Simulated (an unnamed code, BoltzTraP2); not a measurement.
# Carriers in NaYS2

Aim: where do the bands of NaYS2 have their extrema, how heavy are electrons and holes, and what Seebeck coefficient follows?

Method: DFT LDA, scalar-relativistic, plane waves, PAW, in the unnamed code.

## (1) Starting point

It takes space group R-3m (No. 166, trigonal). The conventional cell has a = 3.960 Å, b = 3.960 Å, c = 19.867 Å, α = 90.00°, β = 90.00°, γ = 120.00°. Na has 6 S at 2.91 Å nearest. Nearest to Y lie 6 S at 2.74 Å. S has 3 Y at 2.74 Å and 3 Na at 2.91 Å nearest. Farther neighbours and most contacts between anions are not listed.

## (2) A first look on a coarse mesh

A cheap first run: it tells metal from semiconductor and sets the mesh and the occupations of what follows.

input.yaml reads:

```yaml
crystal:
  lattice:
    - [1.9802, 1.143269, 6.622333]
    - [-1.9802, 1.143269, 6.622333]
    - [0.0, -2.286538, 6.622333]
  atoms:
    - { symbol: Na, position: [1.0, 0.0, 0.0] }
    - { symbol: "Y", position: [0.5, 0.5, 0.5] }
    - { symbol: S, position: [0.2426, 0.2426, 0.2426] }
    - { symbol: S, position: [0.7574, 0.7574, 0.7574] }
kpoints:
  mp_grid: { grid: [6, 6, 6] }
hamiltonian:
  xc: lda
scf:
  occupations: { method: gaussian, width: 0.05 }
output:
  forces: true
  stress: true
  eigenvalues: true
```

Command:

```
$ dft run input.yaml --threads 2 --pin off --max-ram 5120MiB --backend cpu --events-out ev --progress --plain --runs-dir out
```

Numbers of over 12 decimals in the logs are rounded to 6 here.

Log:

```text
basis.fft_grid_basis auto: the FFT boxes are laid along the combinations [[1, 0, -1], [0, 1, -1], [0, 0, 1]] of the cell's own vectors, 3.960, 3.960 and 7.006 Å long. The dense box has 27×27×48 points. Along the cell's own vectors, as sized, it would have 48×48×48, 3.16 times as many. Of the 12 symmetry operations that the crystal satisfies within crystal.symmetry.tolerance (time reversal apart; of a slab, those that [...]
Engine: dft, aarch64-unknown-linux-gnu
Pseudopotentials: kind: paw
Pseudopotential: Na, paw, valence charge 9, recommended cutoff 420 eV (normal), Na.paw
Pseudopotential: Y, paw, valence charge 11, recommended cutoff 420 eV (normal), Y.paw
Pseudopotential: S, paw, valence charge 6, recommended cutoff 420 eV (normal), S.paw
Functional definition: SPW92
  exchange = slater_x
  correlation = pw_c
Crystal: 4 atoms, lattice volume = 89.954 Å³
Basis set: ecut = 420 eV, 1763 PW (Γ), FFT grids on a1−a3, a2−a3, a3
Bands: 20, of which v1, the nominal top of the filled ones, is band 16 counted from 1 (15 counted from 0)
Symmetry: 12 space group operations
Space group: R-3m (ITA 166), of the structure as read, at distance tolerance 4.5e-5 Å
k-points: 32 of 216
Non-local potential: Na, projectors of the file, l = 0: 3, l = 1: 2, l = 2: 1
Non-local potential: Y, projectors of the file, l = 0: 3, l = 1: 2, l = 2: 2, l = 3: 1
Non-local potential: S, projectors of the file, l = 0: 2, l = 1: 2, l = 2: 2
PAW form: soft (Blöchl's): semilocal exchange-correlation on the pseudo side does not see the compensation charge
PAW frozen core: Na, regenerated for the run's functional, and the local potential with it (the file was generated under x = pbe(κ = 0.804, μ = 0.219515), c = pbe(β = 0.066725))
PAW frozen core: Y, regenerated for the run's functional, and the local potential with it (the file was generated under x = pbe(κ = 0.804, μ = 0.219515), c = pbe(β = 0.066725))
PAW frozen core: S, regenerated for the run's functional, and the local potential with it (the file was generated under x = pbe(κ = 0.804, μ = 0.219515), c = pbe(β = 0.066725))
PAW one-centre angular grid: Na, 110 points (default); XC on 64 Gauss nodes
PAW one-centre angular grid: Y, 590 points (default); XC on 64 Gauss nodes
PAW one-centre angular grid: S, 110 points (default); XC on 64 Gauss nodes
Initial density: superposition of atomic densities (neutral atoms: chi_scale 0, normalization atom), corrected by the library's trained network
Initial wavefunctions: pseudopotential atomic-orbital guess
Functional: x = slater, c = lda
SCF iter   1: F=—  HF=-6958.877860 eV  |F-HF|=—  |Δ(HF+E_count)|=         —  Δρ=6.66e-3  dr2=3.61e-2  ethr=1.77e-3  ⟨swp⟩=6.6  Hψ=3090  notcnv=0
preconditioner: auto → Resta (q_TF=auto, 2.297 Å⁻¹)  ε∞=4.7  [insulator: Δε(μ)=2.008 eV  Ē_g=8.126 eV  σ=0.050 eV  W_gap=1.00  n_scr=22 (ndim 8)  ℏωp=15.7 eV  f_vac=0.001  D(μ)=0.00/eV (n_scr^D=0)  ε∞_Penn≈4.7]
SCF iter   2: F=—  HF=-6958.865260 eV  |F-HF|=—  |Δ(HF+E_count)|=   1.26e-2  Δρ=3.00e-3  dr2=6.41e-3  ethr=1.13e-4  ⟨swp⟩=2.2  Hψ=1236  notcnv=0
SCF iter   3: F=—  HF=-6958.863551 eV  |F-HF|=—  |Δ(HF+E_count)|=   1.71e-3  Δρ=7.81e-4  dr2=5.18e-4  ethr=2.00e-5  ⟨swp⟩=2.7  Hψ=1030  notcnv=0
SCF iter   4: F=—  HF=-6958.863456 eV  |F-HF|=—  |Δ(HF+E_count)|=   9.45e-5  Δρ=1.15e-4  dr2=1.68e-5  ethr=1.62e-6  ⟨swp⟩=2.0  Hψ=786  notcnv=0
SCF iter   5: F=—  HF=-6958.863457 eV  |F-HF|=—  |Δ(HF+E_count)|=   1.17e-6  Δρ=4.59e-5  dr2=1.61e-6  ethr=5.24e-8  ⟨swp⟩=2.0  Hψ=850  notcnv=0
SCF iter   6: F=—  HF=-6958.863458 eV  |F-HF|=—  |Δ(HF+E_count)|=   2.95e-7  Δρ=1.05e-5  dr2=1.47e-7  ethr=5.04e-9  ⟨swp⟩=2.8  Hψ=1189  notcnv=0
SCF iter   7: F=-6958.863457 eV  HF=-6958.863457 eV  |F-HF|=2.87e-9  |Δ(HF+E_count)|=   3.73e-8  Δρ=2.38e-6  dr2=7.10e-9  ethr=3.13e-10  ⟨swp⟩=4.4  Hψ=2196  notcnv=0
SCF 1 converged in 7 iterations: F = -6958.863457 eV  dr2 = 7.10e-9
  greatest PAW one-centre occupation: 0.999 electrons in one spin orbital (limit 2), on the Na atom at site 0 (counted from 0), in its partial waves of l = 0
SCF converged after 7 iterations
Free energy (F): -6958.863457 eV
Harris-Foulkes:  -6958.863457 eV  (|F-HF|=2.87e-9)
Internal energy: -6958.863457 eV  (E = F + TS)
E sigma→0 (E₀):  -6958.863457 eV
Fermi energy:    6.494518 eV
--- Per-component energies (eV) ---
  E_band       = -332.460712
  E_kinetic    = 641.852314
  E_local      = -2139.661904  (includes V_loc(G=0)·N_el)
  E_nonlocal   = 228.508456
  E_hartree    = 735.487557
  E_xc         = -404.497241
  E_vxc        = -426.412233  (∫ρ·V_xc dr)
  E_paw        = -4106.534928  (= ΣΔE_a)
  E_vpaw       = -107.722125  (= ΣTr[D̂ρ^β])
  E_aug_tail   = -0.000021  (compensation charges beyond the density's cutoff)
  E_ewald      = -1914.794562
  E_core_change = 0.776871  (= ΣΔE_core)
  E_smearing   = -0.000000  (= −TS)
  E_closure    = -0.000000  (closes the sum)
  Σ components = -6958.863457   (vs F -6958.863457, Δ=0.00e0)
--- Forces (eV/Å), atoms counted from 1 ---
  atom   1  Na     0.00000000    -0.00000000     0.00000000
  atom   2  Y      0.00000000    -0.00000000     0.00000000
  atom   3  S     -0.00000000    -0.00000000    -0.17793019
  atom   4  S     -0.00000000     0.00000000     0.17793019
  max |Σ_I F_I| component: 5.55e-17 eV/Å
--- Stress (GPa, compression-positive) ---
       -3.184595       0.000000       0.000000
        0.000000      -3.184595       0.000000
        0.000000       0.000000      -3.038359
  P = ⅓ Tr σ = -3.1358 GPa (-31.358 kbar)
--- Band table (eV; the first three rows and the last of 32) ---
  k-point 0: bands = [... 12 lower, 3.8200, 5.2876, 5.4438, 5.4438, 8.7964, 8.7964, 9.2170, 9.3298]
  k-point 1: bands = [... 12 lower, 3.8912, 4.3825, 5.1413, 5.3017, 8.5914, 9.3220, 9.4103, 10.1725]
  k-point 2: bands = [... 12 lower, 3.4367, 3.9347, 4.7037, 4.8058, 8.1972, 10.1811, 10.1909, 10.6698]
  k-point 31: bands = [... 12 lower, 3.8743, 3.8743, 5.3330, 5.3330, 8.8376, 8.8376, 9.0120, 10.9085]
```

Wall time 1.6 s (2 threads of Arm Neoverse V2, shared host); peak memory 0.35 GiB; 3.1 s of CPU time.

In the SCF lines HF is the Harris–Foulkes energy and dr2 the Hartree energy of the density residual, in eV; the loop may stop once dr2 is under the threshold and the program's other checks hold. Hψ counts applications of the Hamiltonian.

This step gave:

```yaml
free_energy: -6958.8635 eV
pressure: -3.136 GPa
energy_per_atom: -1739.7159 eV
volume_per_atom: 22.49 Å³
vbm_k: 0, 0, 0
cbm_k: 0, -0.5, -0.5
gap_on_the_ground_state_mesh: 2.102 eV
direct_gap_on_the_ground_state_mesh: 2.924 eV
```

Force by atom:

```csv
atom,x (eV/Å),y (eV/Å),z (eV/Å),size
Na1,0.000,0.000,0.000,0.000
Y2,0.000,0.000,0.000,0.000
S3,0.000,0.000,-0.178,0.178
S4,0.000,0.000,0.178,0.178
```

The cell starts stretched (-3.1 GPa), and the mesh shows a gap of 2.10 eV.

## (3) The cell as tabulated

The cell keeps its given size, so that the results do not carry the functional's error in volume. The ions relax in it.

input.yaml, the sections that differ from step 2:

```yaml
kpoints:
  mp_grid: { grid: [9, 9, 9] }
scf:
  occupations: { method: gaussian, width: 0.02 }
output:
  forces: true
  stress: true
  eigenvalues: true
  populations: true
  write_density: true
  write_potential: true
  elf: true
  volumetric_format: npy
relax:
  adjacent_minimum: "off"
  f_tol: 0.001
  max_steps: 60
# crystal, hamiltonian: as in step 2
```

Log:

```text
Warning: output.stress: scf.convergence.dr2_threshold = 1e-9 eV (the default of a walk held to its f_tol) is looser than the 4e-10 eV advised for a printed stress (1e-10 eV for each atom of the cell: 4). What an SCF threshold leaves in a stress goes as its square root, and in the free energy as the threshold itself, and one threshold admits the most on a small cell: [figures from the program's tests cut] Every solve  [...]
[...]
Crystal: 4 atoms, lattice volume = 89.954 Å³
Basis set: ecut = 420 eV, 1763 PW (Γ), FFT grids on a1−a2, a2, −a2+a3
Bands: 20, of which v1, the nominal top of the filled ones, is band 16 counted from 1 (15 counted from 0)
Symmetry: 12 space group operations
[...]
k-points: 85 of 729
[...]
SCF iter   1: F=—  HF=-6958.879836 eV  |F-HF|=—  |Δ(HF+E_count)|=         —  Δρ=6.69e-3  dr2=3.71e-2  ethr=1.77e-3  ⟨swp⟩=6.9  Hψ=8280  notcnv=0
[...]
SCF iter   7: F=-6958.865377 eV  HF=-6958.865377 eV  |F-HF|=3.62e-9  |Δ(HF+E_count)|=   2.49e-8  Δρ=2.32e-6  dr2=7.28e-9  ethr=3.13e-10  ⟨swp⟩=9.1  Hψ=10856  notcnv=0
SCF 1 converged in 7 iterations: F = -6958.865377 eV  dr2 = 7.28e-9
[...]
relax step   1: F+E_penalty+E_count = -6958.86537744 eV  Δ(F+E_penalty+E_count) = +0.000e0 eV  max|allowed force component| = 1.772e-1 eV/Å  Δτ_max = 0.0000 Å  (7 SCF iters, dr2 threshold 1.00e-7 eV, accepted)
[...]
iter 1 solved again at ethr=1.15e-5 eV; its pass at ethr=3.10e-3 eV (dr2=3.69e-3 eV) is discarded
[...]
SCF iter   4: F=-6958.863691 eV  HF=-6958.863691 eV  |F-HF|=1.78e-7  |Δ(HF+E_count)|=   6.79e-6  Δρ=3.51e-5  dr2=1.20e-6  ethr=6.14e-9  ⟨swp⟩=9.8  Hψ=13890  notcnv=0
SCF 2 converged in 4 iterations: F = -6958.863691 eV  dr2 = 1.20e-6
relax step   2: F+E_penalty+E_count = -6958.86369078 eV  Δ(F+E_penalty+E_count) = +1.687e-3 eV  max|allowed force component| = 2.142e-1 eV/Å  Δτ_max = 0.0475 Å  (4 SCF iters, dr2 threshold 1.96e-6 eV, rejected (line search))
SCF iter   1: F=—  HF=-6958.869483 eV  |F-HF|=—  |Δ(HF+E_count)|=         —  Δρ=6.09e-4  dr2=1.13e-3  ethr=3.46e-5  ⟨swp⟩=3.0  Hψ=4379  notcnv=0
[...]
SCF iter   5: F=-6958.869221 eV  HF=-6958.869221 eV  |F-HF|=1.90e-9  |Δ(HF+E_count)|=   1.22e-9  Δρ=4.15e-6  dr2=1.21e-8  ethr=3.13e-10  ⟨swp⟩=9.4  Hψ=11358  notcnv=0
SCF 3 converged in 5 iterations: F = -6958.869221 eV  dr2 = 1.21e-8
relax step   3: F+E_penalty+E_count = -6958.86922123 eV  Δ(F+E_penalty+E_count) = -3.844e-3 eV  max|allowed force component| = 4.581e-3 eV/Å  Δτ_max = 0.0222 Å  (5 SCF iters, dr2 threshold 1.00e-7 eV, accepted)
SCF iter   1: F=—  HF=-6958.869224 eV  |F-HF|=—  |Δ(HF+E_count)|=         —  Δρ=1.30e-5  dr2=5.32e-7  ethr=1.67e-8  ⟨swp⟩=2.0  Hψ=3690  notcnv=0
[...]
SCF iter   4: F=-6958.869224 eV  HF=-6958.869224 eV  |F-HF|=5.37e-11  |Δ(HF+E_count)|=   1.26e-9  Δρ=4.88e-7  dr2=2.72e-10  ethr=4.10e-12  ⟨swp⟩=7.0  Hψ=8533  notcnv=0
SCF 4 converged in 4 iterations: F = -6958.869224 eV  dr2 = 2.72e-10
relax step   4: F+E_penalty+E_count = -6958.86922378 eV  Δ(F+E_penalty+E_count) = -2.547e-6 eV  max|allowed force component| = 3.638e-5 eV/Å  Δτ_max = 0.0006 Å  (4 SCF iters, accepted)
SCF converged after 4 iterations
Free energy (F): -6958.869224 eV
[...]
Internal energy: -6958.869224 eV  (E = F + TS)
E sigma→0 (E₀):  -6958.869224 eV
Fermi energy:    6.528824 eV
[...]
--- Forces (eV/Å), atoms counted from 1 ---
  atom   1  Na     0.00000000     0.00000000     0.00000000
  atom   2  Y      0.00000000     0.00000000     0.00000000
  atom   3  S      0.00000000    -0.00000000     0.00003638
  atom   4  S      0.00000000     0.00000000    -0.00003638
  max |Σ_I F_I| component: 6.78e-21 eV/Å
--- Stress (GPa, compression-positive) ---
       -2.803316       0.000000      -0.000000
        0.000000      -2.803316       0.000000
        0.000000       0.000000      -2.424979
  P = ⅓ Tr σ = -2.6772 GPa (-26.772 kbar)
--- Band table (eV; the first three rows and the last of 85) ---
  k-point 0: bands = [... 12 lower, 3.7667, 5.2763, 5.4407, 5.4407, 8.8061, 8.8061, 9.2745, 9.3292]
  k-point 1: bands = [... 12 lower, 3.8062, 4.8831, 5.2832, 5.3355, 8.7269, 9.0692, 9.3582, 9.8453]
  k-point 2: bands = [... 12 lower, 3.8624, 3.8832, 4.9866, 5.1960, 8.4824, 9.6280, 9.6397, 10.3556]
  k-point 84: bands = [... 12 lower, 3.8594, 4.4824, 4.8638, 5.1843, 8.6579, 9.0937, 9.3704, 10.2904]
--- Relaxed structure (4 steps of the walk, 3 accepted, 0 SCFs on fresh bases) ---
  F+E_penalty+E_count = -6958.86922378 eV   max|allowed force component| = 3.638e-5 eV/Å
  atoms:
    - { symbol: Na, position: [1.0, -5.551115123125783e-17, 0.0] }
    - { symbol: Y, position: [0.5, 0.5, 0.5] }
    - { symbol: S, position: [0.241509, 0.241509, 0.241509] }
    - { symbol: S, position: [0.758491, 0.758491, 0.758491] }
--- Löwdin populations: 4 sites ---
  site symbol       q [e]
     0     Na      8.3410
     1      Y     10.3544
     2      S      6.5991
     3      S      6.5991
  spilling = 0.003322 (of n_electrons = 32.000000)
```

It took 17 s on 2 threads; peak memory 0.44 GiB.

Relaxation path:

| step | energy less that of the first step (eV) | largest force component (eV/Å) |
| --- | --- | --- |
| 1 | 0.0000 | 0.1772 |
| 2 | 0.0017 | 0.2142 |
| 3 | -0.0038 | 0.0046 |
| 4 | -0.0038 | 0.0000 |

Relaxation step 2 was tried and not accepted.

Forces are held to the 12 operations that the run works with; a distortion that breaks them can't arise in this run.

The atoms that moved most (Å):

| atom | dx | dy | dz | length |
| --- | --- | --- | --- | --- |
| S3 | 0.000 | 0.000 | -0.022 | 0.022 |
| S4 | 0.000 | 0.000 | 0.022 | 0.022 |

Final coordinates:

```xyz
4
Lattice="1.9802 1.1433 6.6223 -1.9802 1.1433 6.6223 0.0000 -2.2865 6.6223" Properties=species:S:1:pos:R:3 pbc="T T T"
Na    1.9802    1.1433    6.6223
Y     0.0000    0.0000    9.9335
S     0.0000    0.0000    4.7981
S     0.0000    0.0000   15.0689
```

Numbers from this step:

```yaml
free_energy: -6958.8692 eV
pressure: -2.677 GPa
energy_per_atom: -1739.7173 eV
cbm_k: 0.1111, -0.4444, -0.4444
gap_on_the_ground_state_mesh: 2.176 eV
direct_gap_on_the_ground_state_mesh: 2.997 eV
```

Valence density in the ac plane of the conventional cell at fractional y = 0.000, with atoms of Na and Y and S within 0.2 Å of it. It is the smooth field of the valence electrons, not physical close to the nuclei.

Ten steps, logarithmic in the rise over the least value, from '_' (0 e/Å³) to '@' (11 e/Å³), each cell a mean:
```
@@##==..______________::++%%
________....::::::....______
______....::::--::::..______
______....::::::::....______
==----::............::::----
--==++==::..____..::--==++==
======--....______..::--====
......__________________....
____________________________
________....::::::....______
--::::....::::::::::....::--
####**==::..........::++**##
##**++--::..........::==****
::........::::::::::........
________......::......______
____________________________
::::....______________....::
======--::..______..::======
======--::....__..::--==++==
----::::......::......::::--
______....::::::::....______
______....::::--::::..______
..______......::......____..
@@%%++..______________::##@@
```
Columns run along a (4.0 Å), rows up along c (19.9 Å), edges of the conventional cell, whose origin can differ from the input's. Atoms in or near the plane, at fractional coordinates: Na at (0.00, 0.00), Y at (0.00, 0.50), S at (0.00, 0.24), S at (0.00, 0.76).

Electrostatic potential energy in the ac plane of the conventional cell at fractional y = 0.000, with atoms of Na and Y and S within 0.2 Å of it. With pseudopotentials it is smooth inside the atoms' cores, unlike the true potential.

Ten even steps from '_' (-35 eV) to '@' (10 eV), each cell a mean:
```
::==**%%@@@@@@@@@@@@@@%%++--
@@@@@@@@@@@@@@@@@@@@@@@@@@@@
@@@@@@@@@@@@%%%%@@@@@@@@@@@@
@@@@@@@@%%%%%%##%%%%@@@@@@@@
####%%@@%%%%%%%%%%%%@@%%%%##
::..--##@@@@@@@@@@@@%%++....
--==**%%@@@@@@@@@@@@@@%%++==
@@@@@@@@@@@@@@@@@@@@@@@@@@@@
@@@@@@@@@@@@@@@@@@@@@@@@@@@@
@@@@@@@@@@@@@@@@@@@@@@@@@@@@
**##%%%%@@@@@@@@@@@@@@%%##**
____..++%%@@@@@@@@%%##--____
__..::**%%@@@@@@@@%%##==..__
##%%%%@@@@@@@@@@@@@@@@@@%%%%
@@@@@@@@@@@@@@@@@@@@@@@@@@@@
@@@@@@@@@@@@@@@@@@@@@@@@@@@@
@@@@@@@@@@@@@@@@@@@@@@@@@@@@
::--++%%@@@@@@@@@@@@@@##==::
::..--##@@@@@@@@@@@@%%**::..
%%%%@@@@%%%%%%##%%%%@@@@@@%%
@@@@@@@@@@%%%%%%%%%%@@@@@@@@
@@@@@@@@@@@@@@@@@@@@@@@@@@@@
@@@@@@@@@@@@@@@@@@@@@@@@@@@@
..::++%%@@@@@@@@@@@@@@##==..
```
Columns run along a (4.0 Å; values clipped at the 3rd and 97th percentile), rows up along c (19.9 Å), edges of the conventional cell, whose origin can differ from the input's. Atoms in or near the plane, at fractional coordinates: Na at (0.00, 0.00), Y at (0.00, 0.50), S at (0.00, 0.24), S at (0.00, 0.76).

ELF in the ac plane of the conventional cell at fractional y = 0.000, with atoms of Na and Y and S within 0.2 Å of it. It is the smooth field of the valence electrons, not physical close to the nuclei.

Ten even steps from '_' (0.02) to '@' (0.84), each cell a mean:
```
++++--..__::----::..__..==++
____..--++##%%%%%%##==..____
____..--++**######**==::..__
::::........::::..........::
%%%%%%++::..__......==**%%%%
--**@@@@%%==..__::**@@@@%%==
%%@@@@@@##==..__::++%%@@@@%%
****==--..__________..==++**
________..............______
____..--**##%%%%####++::..__
--::::::++##%%%%%%**--::::--
##@@%%++....----::..::##@@%%
%%%%##==::::====--::::**%%%%
......--++%%%%@@%%##==::....
____..--++**####****==::____
____________________________
%%##**==::________..--++####
**%%@@@@%%==..__::**@@@@@@##
==**@@@@##==..__::++%%@@%%++
%%##**==::..........::++##%%
..........::::::::..........
____..--**##%%%%%%##++::..__
______::==##%%%%##**--..____
==++==..__....::..____::++++
```
Columns run along a (4.0 Å), rows up along c (19.9 Å), edges of the conventional cell, whose origin can differ from the input's. Atoms in or near the plane, at fractional coordinates: Na at (0.00, 0.00), Y at (0.00, 0.50), S at (0.00, 0.24), S at (0.00, 0.76).

[end of part 1 of 4]

[Launcher and loader lines and one remark on files are left out of these logs.]

[Logs are printed without paths, hosts, clocks, repeated set-up lines and the standing remarks that a program may print on its own settings, such as how far it seeks lower states.]

[Hosts, paths, dates, database ids (printed as entryN), source tags and the programs' standing remarks are cut or masked in the printed files.]
